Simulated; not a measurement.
**TiSe2: which magnetic order is lowest**

A self-consistent run ends on one state, which hangs on the start. Several orders of TiSe2 are therefore started and their energies compared.

Program: an electronic-structure code. Level of theory: PBE with U = 3 eV on Ti d; plane-wave spin-polarised DFT, collinear, PAW, self-consistent single point; PAW set soft_1. Results are calculated unless marked as measured.

### 1. Set-up

It takes space group P-3m1 (No. 164, trigonal). The conventional cell has a = 3.536 Å, b = 3.536 Å, c = 6.004 Å, α = 90.00°, β = 90.00°, γ = 120.00°. Nearest to Ti lie 6 Se at 2.55 Å. Nearest to Se lie 3 Ti at 2.55 Å. Farther neighbours and most contacts between anions are not listed.

Coordinates:

```cif
data_structure
_symmetry_space_group_name_H-M 'P 1'
_symmetry_Int_Tables_number 1
_cell_length_a 3.5360
_cell_length_b 3.5360
_cell_length_c 6.0040
_cell_angle_alpha 90.000
_cell_angle_beta 90.000
_cell_angle_gamma 120.000
_cell_volume 65.01
loop_
_atom_site_label
_atom_site_type_symbol
_atom_site_fract_x
_atom_site_fract_y
_atom_site_fract_z
_atom_site_occupancy
Ti1 Ti 0.00000 0.00000 0.00000 1
Se2 Se 0.33333 0.66667 0.25520 1
Se3 Se 0.66667 0.33333 0.74480 1
```

### 2. Start 1: ferro +

The first start has every moment pointing the same way.

The input, input.yaml:

```yaml
crystal:
  lattice:
    - [3.536, 0.0, 0.0]
    - [-1.768, 3.0622658278, 0.0]
    - [0.0, 0.0, 6.004]
  atoms:
    - { symbol: Ti, position: [0.0, 0.0, 0.0], spin: 1.0 }
    - { symbol: Se, position: [0.3333333333, 0.6666666667, 0.2552] }
    - { symbol: Se, position: [0.6666666667, 0.3333333333, 0.7448] }
magnetization:
  spin_polarized: true
kpoints:
  mp_grid: { grid: [8, 8, 4] }
hamiltonian:
  xc: pbe
  hubbard:
    sites: [{ species: Ti, l: d, u_eff: 3.0 }]
    projectors: ortho-atomic
  pseudopotentials: { kind: paw, paw: { folder: soft_1 } }
scf:
  occupations: { method: fermi_dirac, width: 0.05 }
checkpoint:
  write: ground.run
  compress: false
  write_wavefunctions: false
  write_every: 100000
```

The run is started by

```
> dft run input.yaml --threads 4 --pin off --max-ram 8192MiB --backend cpu --events-out ev --progress --plain --runs-dir out
```

Numbers of over 12 decimals in the logs are rounded to 6 here.

The log of the run:

```text
Engine: dft, aarch64-unknown-linux-gnu
Pseudopotentials: kind: paw
Pseudopotential: Ti, paw, valence charge 12, recommended cutoff 420 eV (normal), soft_1/Ti.paw
Pseudopotential: Se, paw, valence charge 16, recommended cutoff 420 eV (normal), soft_1/Se.paw
Functional definition: PBE
  parameter kappa = 0.804
  parameter beta = 0.066725
  exchange = pbe_x(kappa = kappa, mu = beta*pi^2/3)
  correlation = pbe_c(beta = beta)
Crystal: 3 atoms, lattice volume = 65.012 Å³
Basis set: ecut = 420 eV, 1287 PW (Γ)
Bands: 27, of which v1, the nominal top of the filled ones, is band 22 counted from 1 (21 counted from 0)
Symmetry: 12 space group operations
Space group: P-3m1 (ITA 164), of the structure as read, at distance tolerance 4.0e-5 Å
Magnetic group: BNS 164.85 (UNI 1315), of the structure as read, at distance tolerance 4.0e-5 Å
k-points: 35 of 256
Non-local potential: Ti, projectors of the file, l = 0: 3, l = 1: 2, l = 2: 3, l = 3: 1
Non-local potential: Se, projectors of the file, l = 0: 2, l = 1: 2, l = 2: 3, l = 3: 1
PAW form: soft (Blöchl's): semilocal exchange-correlation on the pseudo side does not see the compensation charge
PAW one-centre angular grid: Ti, 590 points (default); XC on 64 Gauss nodes
PAW one-centre angular grid: Se, 590 points (default); XC on 64 Gauss nodes
Initial density: superposition of atomic densities (chi_scale 0.1, normalization cell, long waves kept (reshape's long-wave potential 0.05 eV rms))
Starting moments: Σ|m| = 1 μB on 1 of 3 sites
Initial wavefunctions: pseudopotential atomic-orbital guess
Functional: x = pbe(κ = 0.804, μ = 0.219515), c = pbe(β = 0.066725)
SCF iter   1: F=—  HF=-13439.007202 eV  |F-HF|=—  |Δ(HF+E_count)|=         —  Δρ=3.57e-2 (↑2.62e-2 ↓3.57e-2)  dr2=6.39e0  dr2_m=1.31e-1  M=0.389 μB ∫|m|=1.028 μB  β_m=0.30  ethr=3.10e-3  ⟨swp⟩=5.2  Hψ=6951  notcnv=0
preconditioner: auto → Kerker (q_TF=auto, 2.556 Å⁻¹)  [metal: Δε(μ)=0.024 eV  Ē_g=6.993 eV  σ=0.050 eV  W_gap=0.12  n_scr=22 (ndim 8)  ℏωp=18.4 eV  f_vac=0.014  D(μ)=1.86/eV (n_scr^D=10)]
spin=Collinear: Kerker preconditioning applied to the charge; magnetization (m = ρ↑ − ρ↓) channel mixes plain (no charge-response kernel on spin).
SCF iter   2: F=—  HF=-13438.690223 eV  |F-HF|=—  |Δ(HF+E_count)|=   3.17e-1  Δρ=2.68e-2 (↑2.68e-2 ↓2.32e-2)  dr2=2.18e0  dr2_m=1.70e-1  M=0.183 μB ∫|m|=0.814 μB  β_m=0.30  ethr=3.10e-3  ⟨swp⟩=2.1  Hψ=2779  notcnv=0  defer=6
SCF iter   3: F=—  HF=-13438.481660 eV  |F-HF|=—  |Δ(HF+E_count)|=   2.09e-1  Δρ=2.04e-2 (↑2.04e-2 ↓1.62e-2)  dr2=9.31e-1  dr2_m=1.17e-1  M=0.127 μB ∫|m|=0.732 μB  β_m=0.30  ethr=3.10e-3  ⟨swp⟩=2.0  Hψ=2202  notcnv=0  defer=6
SCF iter   4: F=—  HF=-13438.314978 eV  |F-HF|=—  |Δ(HF+E_count)|=   1.67e-1  Δρ=1.19e-2 (↑1.19e-2 ↓1.19e-2)  dr2=7.66e-2  dr2_m=7.40e-2  M=0.096 μB ∫|m|=0.661 μB  β_m=0.30  ethr=2.12e-3  ⟨swp⟩=2.0  Hψ=2654  notcnv=0  defer=6
SCF iter   5: F=—  HF=-13438.344420 eV  |F-HF|=—  |Δ(HF+E_count)|=   2.94e-2  Δρ=1.00e-2 (↑8.43e-3 ↓1.00e-2)  dr2=4.94e-2  dr2_m=4.50e-2  M=0.089 μB ∫|m|=0.613 μB  β_m=0.30  ethr=1.74e-4  ⟨swp⟩=2.0  Hψ=2541  notcnv=0  defer=9
SCF iter   6: F=—  HF=-13438.358955 eV  |F-HF|=—  |Δ(HF+E_count)|=   1.45e-2  Δρ=7.52e-3 (↑6.71e-3 ↓7.52e-3)  dr2=6.56e-3  dr2_m=2.90e-2  M=0.082 μB ∫|m|=0.565 μB  β_m=0.30  ethr=1.12e-4  ⟨swp⟩=2.0  Hψ=2814  notcnv=0  defer=9
SCF iter   7: F=—  HF=-13438.373778 eV  |F-HF|=—  |Δ(HF+E_count)|=   1.48e-2  Δρ=6.24e-3 (↑6.24e-3 ↓5.75e-3)  dr2=1.31e-3  dr2_m=2.09e-2  M=0.071 μB ∫|m|=0.512 μB  β_m=0.30  ethr=1.49e-5  ⟨swp⟩=2.2  Hψ=2340  notcnv=0  defer=9
SCF iter   8: F=—  HF=-13438.385574 eV  |F-HF|=—  |Δ(HF+E_count)|=   1.18e-2  Δρ=5.02e-3 (↑4.87e-3 ↓5.02e-3)  dr2=3.28e-4  dr2_m=1.44e-2  M=0.065 μB ∫|m|=0.468 μB  β_m=0.30  ethr=2.97e-6  ⟨swp⟩=2.0  Hψ=3770  notcnv=0  defer=9
SCF iter   9: F=—  HF=-13438.392940 eV  |F-HF|=—  |Δ(HF+E_count)|=   7.37e-3  Δρ=4.44e-3 (↑4.44e-3 ↓4.02e-3)  dr2=6.73e-4  dr2_m=1.06e-2  M=0.059 μB ∫|m|=0.426 μB  β_m=0.30  ethr=7.46e-7  ⟨swp⟩=2.0  Hψ=2633  notcnv=0  defer=9
Mixer restart at iter 9: flushing history
spin-set hold released at iteration 9 (site moments contracting): the magnetisation degrees of freedom join the quasi-Newton model from the next iteration; the mixer history was flushed
[...]
SCF iter  13: F=—  HF=-13438.413865 eV  |F-HF|=—  |Δ(HF+E_count)|=   2.84e-4  Δρ=6.12e-4 (↑6.12e-4 ↓1.52e-4)  dr2=3.39e-4  dr2_m=6.45e-5  M=0.021 μB ∫|m|=0.081 μB  β_m=0.82  ethr=4.22e-7  ⟨swp⟩=2.0  Hψ=3518  notcnv=0  defer=7
SCF iter  14: F=—  HF=-13438.414071 eV  |F-HF|=—  |Δ(HF+E_count)|=   2.05e-4  Δρ=2.40e-4 (↑2.40e-4 ↓1.54e-4)  dr2=1.61e-5  dr2_m=2.09e-5  M=0.015 μB ∫|m|=0.051 μB  β_m=0.91  ethr=4.22e-7  ⟨swp⟩=2.0  Hψ=2594  notcnv=0  defer=7
SCF iter  15: F=—  HF=-13438.414188 eV  |F-HF|=—  |Δ(HF+E_count)|=   1.17e-4  Δρ=1.06e-4 (↑7.48e-5 ↓1.06e-4)  dr2=3.94e-6  dr2_m=4.24e-6  M=0.008 μB ∫|m|=0.024 μB  β_m=0.87  ethr=3.65e-8  ⟨swp⟩=2.3  Hψ=3533  notcnv=0  defer=7
SCF iter  16: F=—  HF=-13438.414213 eV  |F-HF|=—  |Δ(HF+E_count)|=   2.52e-5  Δρ=6.38e-5 (↑2.70e-5 ↓6.38e-5)  dr2=3.81e-6  dr2_m=9.04e-7  M=0.004 μB ∫|m|=0.011 μB  β_m=0.93  ethr=8.95e-9  ⟨swp⟩=2.2  Hψ=3487  notcnv=0  defer=7
SCF iter  17: F=—  HF=-13438.414223 eV  |F-HF|=—  |Δ(HF+E_count)|=   9.50e-6  Δρ=1.32e-5 (↑1.11e-5 ↓1.32e-5)  dr2=3.04e-7  dr2_m=2.41e-8  M=0.000 μB ∫|m|=0.001 μB  β_m=0.97  ethr=8.66e-9  ⟨swp⟩=2.0  Hψ=3462  notcnv=0  defer=7
iter 18 did not close the SCF: its close was put off for a magnetic moment that had not settled (scf_convergence_deferred on its scf_iter line)
SCF iter  18: F=-13438.414223 eV  HF=-13438.414223 eV  |F-HF|=8.04e-9  |Δ(HF+E_count)|=   1.20e-7  Δρ=5.18e-6 (↑5.18e-6 ↓2.31e-6)  dr2=2.30e-8  dr2_m=5.60e-9  M=0.000 μB ∫|m|=0.001 μB  β_m=0.98  ethr=2.27e-10  ⟨swp⟩=1.6  Hψ=4525  notcnv=0
iter 19 did not close the SCF: its close was put off for a magnetic moment that had not settled (scf_convergence_deferred on its scf_iter line)
SCF iter  19: F=-13438.414223 eV  HF=-13438.414223 eV  |F-HF|=3.60e-9  |Δ(HF+E_count)|=   7.11e-8  Δρ=2.25e-6 (↑1.22e-6 ↓2.25e-6)  dr2=7.36e-9  dr2_m=6.16e-10  M=0.000 μB ∫|m|=0.000 μB  β_m=0.99  ethr=5.23e-11  ⟨swp⟩=1.0  Hψ=5629  notcnv=0
SCF iter  20: F=-13438.414223 eV  HF=-13438.414223 eV  |F-HF|=3.53e-10  |Δ(HF+E_count)|=   5.90e-9  Δρ=6.14e-7 (↑6.14e-7 ↓2.91e-7)  dr2=7.49e-10  dr2_m=4.18e-11  M=0.000 μB ∫|m|=0.000 μB  ethr=1.67e-11  ⟨swp⟩=1.0  Hψ=5222  notcnv=0
SCF 1 converged in 20 iterations: F = -13438.414223 eV  dr2 = 7.49e-10
  greatest PAW one-centre occupation: 1.000 electrons in one spin orbital (limit 2), on the Se atom at site 2 (counted from 0), in its partial waves of l = 2
WARN: the starting moments were not kept: the SCF closed with an absolute magnetisation of 7.1e-5 μB, where they sum to 1 μB in size (1 site). That is at most 0.1 of that sum. Measured as dr2_m measures the in/out step, that magnetisation stands 1.1e-9 eV from none, at or under the dr2_threshold of 1.0e-7 eV: it is no larger than a step whose dr2_m would equal this threshold. The system may hold no moment; this SCF s [...]
SCF converged after 20 iterations
Magnetization: 0.0000 μB (22.0000 up, 22.0000 down)
Absolute magnetization: 0.0001 μB (∫|ρ↑−ρ↓|, with the PAW one-centre terms)
Spin contamination: 0.0000 ħ² per cell (⟨S²⟩ above its minimum at these occupations)
Per-site moments (μB) at R_I (Å): [(3.61609865858212e-5, 1.052923), (-9.149842898123698e-6, 1.052923), (-9.149842898051429e-6, 1.052923)]
Free energy (F): -13438.414223 eV
Harris-Foulkes:  -13438.414223 eV  (|F-HF|=3.53e-10)
Internal energy: -13438.408123 eV  (E = F + TS)
E sigma→0 (E₀):  -13438.411173 eV
Entropy (-TS):   -0.006099 eV (-2.033 meV/atom)
Fermi energy:    9.743184 eV
--- Per-component energies (eV) ---
  E_band       = -935.964699
  E_kinetic    = 501.336303
  E_local      = -6288.970464  (includes V_loc(G=0)·N_el)
  E_nonlocal   = -650.421577
  E_hartree    = 3187.707822
  E_xc         = -287.751179
  E_vxc        = -328.019218  (∫ρ·V_xc dr)
  E_hubbard    = 2.650703  (on-site DFT+U / exact-exchange correction)
  E_vhub       = 1.394469  (the Hubbard potential's part of the band-sum identity)
  E_paw        = -5300.312099  (= ΣΔE_a)
  E_vpaw       = -546.699506  (= ΣTr[D̂ρ^β])
  E_aug_tail   = -0.000816  (compensation charges beyond the density's cutoff)
  E_ewald      = -4602.646816
  E_smearing   = -0.006099  (= −TS)
  E_closure    = 0.000000  (closes the sum)
  Σ components = -13438.414223   (vs F -13438.414223, Δ=0.00e0)
Occupation matrices written to <dir>
```

Wall time 2.9 s (4 threads of Arm Neoverse V2, shared host); peak memory 0.42 GiB; 11 s of CPU time.

The site moment vanishes on all atoms.

The run ends non-magnetic by the rule used here (no moment over 0.15 μB; the largest is 0.000).

### 3. Start 2: antiferro q=(0,0,1/2) +−

Wavevectors q are in fractions of the reciprocal vectors of the first cell as typed.

Now an order with opposed moments, at the same cutoff and smearing.

The cell is doubled to 6 atoms to hold this order.

input.yaml, the sections that differ from step 2:

```yaml
crystal:
  lattice:
    - [3.536, 0.0, 0.0]
    - [-1.768, 3.0622658278, 0.0]
    - [0.0, 0.0, 12.008]
  atoms:
    - { symbol: Ti, position: [0.0, 0.0, 0.0], spin: 1.0 }
    - { symbol: Ti, position: [0.0, 0.0, 0.5], spin: -1.0 }
    - { symbol: Se, position: [0.3333333333, 0.6666666667, 0.1276] }
    - { symbol: Se, position: [0.3333333333, 0.6666666667, 0.6276] }
    - { symbol: Se, position: [0.6666666667, 0.3333333333, 0.3724] }
    - { symbol: Se, position: [0.6666666667, 0.3333333333, 0.8724] }
kpoints:
  mp_grid: { grid: [8, 8, 2] }
output:
  write_density: true
  write_potential: true
  elf: true
  volumetric_format: npy
# magnetization, hamiltonian, scf, checkpoint: as in step 2
```

The log of the run:

```text
[...]
Crystal: 6 atoms, lattice volume = 130.025 Å³
Basis set: ecut = 420 eV, 2519 PW (Γ)
Bands: 54, of which v1, the nominal top of the filled ones, is band 44 counted from 1 (43 counted from 0)
[... 1 set-up line left out ...]
[...]
k-points: 20 of 128
[...]
Starting moments: Σ|m| = 2 μB on 2 of 6 sites
Starting magnetic order: antiferromagnet; a translation exchanges its spin sublattices: spin-degenerate at every k-point
[...]
the translation (0, 0, 0.5) carries every atom to within crystal.symmetry.tolerance of an atom of its element with the starting moment reversed, but both spin channels are solved: the dense FFT box has an odd point count along it
SCF iter   1: F=—  HF=-26878.030056 eV  |F-HF|=—  |Δ(HF+E_count)|=         —  Δρ=3.11e-2 (↑3.11e-2 ↓3.11e-2)  dr2=1.28e1  dr2_m=2.42e-1  M=0.000 μB ∫|m|=2.011 μB  β_m=0.30  ethr=3.10e-3  ⟨swp⟩=5.8  Hψ=7173  notcnv=0  defer=9
[...]
spin=Collinear: Resta preconditioning applied to the charge; magnetization (m = ρ↑ − ρ↓) channel mixes plain (no charge-response kernel on spin).
SCF iter   2: F=—  HF=-26877.103347 eV  |F-HF|=—  |Δ(HF+E_count)|=   9.27e-1  Δρ=2.64e-2 (↑2.64e-2 ↓2.64e-2)  dr2=2.70e0  dr2_m=4.05e-1  M=-0.000 μB ∫|m|=1.477 μB  β_m=0.30  ethr=3.10e-3  ⟨swp⟩=2.8  Hψ=3126  notcnv=0  defer=68
[...]
SCF iter  21: F=-26876.828454 eV  HF=-26876.828454 eV  |F-HF|=5.23e-9  |Δ(HF+E_count)|=   1.11e-8  Δρ=8.56e-7 (↑8.10e-7 ↓8.56e-7)  dr2=5.47e-9  dr2_m=7.15e-11  M=-0.000 μB ∫|m|=0.000 μB  ethr=1.54e-11  ⟨swp⟩=1.1  Hψ=6171  notcnv=0
SCF 1 converged in 21 iterations: F = -26876.828454 eV  dr2 = 5.47e-9
[...]
SCF converged after 21 iterations
Magnetization: -0.0000 μB (44.0000 up, 44.0000 down)
Absolute magnetization: 0.0001 μB (∫|ρ↑−ρ↓|, with the PAW one-centre terms)
[...]
Per-site moments (μB) at R_I (Å): [(-1.0775995643919105e-5, 1.052923), (-1.774232255709128e-5, 1.052923), (3.655954613112262e-6, 1.052923), (4.076516167122246e-6, 1.052923), (4.076516166970343e-6, 1.052923), (3.6559546131287615e-6, 1.052923)]
Free energy (F): -26876.828454 eV
[...]
Internal energy: -26876.816255 eV  (E = F + TS)
E sigma→0 (E₀):  -26876.822355 eV
Entropy (-TS):   -0.012199 eV (-2.033 meV/atom)
Fermi energy:    9.743180 eV
[...]
--- Band table (eV; the first three rows and the last of 40) ---
  k-point 0 ↑: bands = [... 40 lower, 9.6768, 9.6768, 9.8907, 9.8907, 10.2089, 10.2089, 10.2136, 10.2136, ... 6 higher]
  k-point 1 ↑: bands = [... 40 lower, 9.7791, 9.7791, 9.7791, 9.7791, 10.2130, 10.2130, 10.2131, 10.2131, ... 6 higher]
  k-point 2 ↑: bands = [... 40 lower, 8.4814, 9.1030, 9.1931, 9.5088, 10.3001, 10.3236, 10.7650, 10.8027, ... 6 higher]
  k-point 19 ↓: bands = [... 40 lower, 7.0146, 7.0146, 7.2629, 7.2629, 10.7788, 10.7789, 11.1409, 11.1409, ... 6 higher]
Occupation matrices written to <dir>
```

The job ended after 17 s (4 threads; peak memory 0.74 GiB).

The site moment vanishes on all atoms.

The run ends non-magnetic by the rule used here (no moment over 0.15 μB; the largest is 0.000).

### 4. Start 3: antiferro q=(0,1/2,0) +−

A self-consistent run from these starting moments shows which magnetic state they lead to.

This order needs a doubled cell of 6 atoms.

This run holds the same structure in another cell (b 3.536 → 7.072 Å, c 12.008 → 6.004 Å).

input.yaml, the sections that differ from step 3:

```yaml
crystal:
  lattice:
    - [3.536, 0.0, 0.0]
    - [-3.536, 6.1245316556, 0.0]
    - [0.0, 0.0, 6.004]
  atoms:
    - { symbol: Ti, position: [0.0, 0.0, 0.0], spin: 1.0 }
    - { symbol: Ti, position: [0.0, 0.5, 0.0], spin: -1.0 }
    - { symbol: Se, position: [0.3333333333, 0.3333333334, 0.2552] }
    - { symbol: Se, position: [0.3333333333, 0.8333333333, 0.2552] }
    - { symbol: Se, position: [0.6666666667, 0.1666666666, 0.7448] }
    - { symbol: Se, position: [0.6666666667, 0.6666666666, 0.7448] }
kpoints:
  mp_grid: { grid: [8, 4, 4] }
# magnetization, hamiltonian, scf, checkpoint: as in step 3
# output: removed
```

The log of the run:

```text
[...]
Crystal: 6 atoms, lattice volume = 130.025 Å³
Basis set: ecut = 420 eV, 2555 PW (Γ)
Bands: 54, of which v1, the nominal top of the filled ones, is band 44 counted from 1 (43 counted from 0)
Symmetry: 4 space group operations
[...]
k-points: 46 of 128
[...]
Starting moments: Σ|m| = 2 μB on 2 of 6 sites
[...]
k-point 0 ↑: bands = [... 40 lower, 8.0023, 9.6149, 9.8772, 9.8907, 9.8907, 10.2136, 10.2136, 10.5094, ... 6 higher]
  k-point 1 ↑: bands = [... 40 lower, 8.2025, 8.3212, 9.7791, 9.7791, 9.8183, 10.2130, 10.2130, 10.8881, ... 6 higher]
  k-point 2 ↑: bands = [... 40 lower, 8.1878, 8.3873, 9.6768, 9.6768, 9.6994, 10.2089, 10.2089, 11.0090, ... 6 higher]
  k-point 45 ↓: bands = [... 40 lower, 7.2699, 7.2699, 7.5005, 7.5005, 10.7352, 10.7353, 10.8484, 10.8484, ... 6 higher]
Occupation matrices written to <dir>
[key lines of the parts left out:]
SCF converged after 21 iterations
Magnetization: -0.0000 μB (44.0000 up, 44.0000 down)
Free energy (F): -26876.828445 eV
Fermi energy:    9.743178 eV
```

Elapsed: 41 s, on 4 threads; peak memory 1.1 GiB.

The site moment vanishes on all atoms.

The run ends non-magnetic by the rule used here (no moment over 0.15 μB; the largest is 0.000).

### 5. Outcome

```json
{
 "lowest state found": "non-magnetic",
 "starts that kept a moment": "0 of 3"
}
```

In words: None of the 3 starts keeps a moment, so these runs find no magnetism at this level; orders in larger cells may still exist. The runs' energies spread over 0.0015 meV an atom.

Caveats: Only free energies at a smearing of 0.05 eV are compared; with states at the Fermi level the differences shift at zero width. Only the starts of this study were tried, which is no proof of the ground state: further patterns and wavevectors are not in the ranking. The cell is a database entry; whether it is the phase that this substance takes at low temperature was not checked, so the results belong to this structure alone. This state has no gap, for one spin at least. Whether the real crystal is a metal was not checked: correlation or a distortion that this level or cell lacks can open a gap in such compounds, and a U can create order in a metal.

[Logs and program files are shortened in this print: banners, set-up blocks, solver, clock and traceback lines can be left out without a mark of their own.]

[Logs are printed without paths, hosts, clocks, repeated set-up lines and the standing remarks that a program may print on its own settings, such as how far it seeks lower states.]

[Hosts, paths, dates, database ids (printed as entryN), source tags and the programs' standing remarks are cut or masked in the printed files.]

[Where a cell is said to come from a database of computed structures, the database is the Materials Project.]
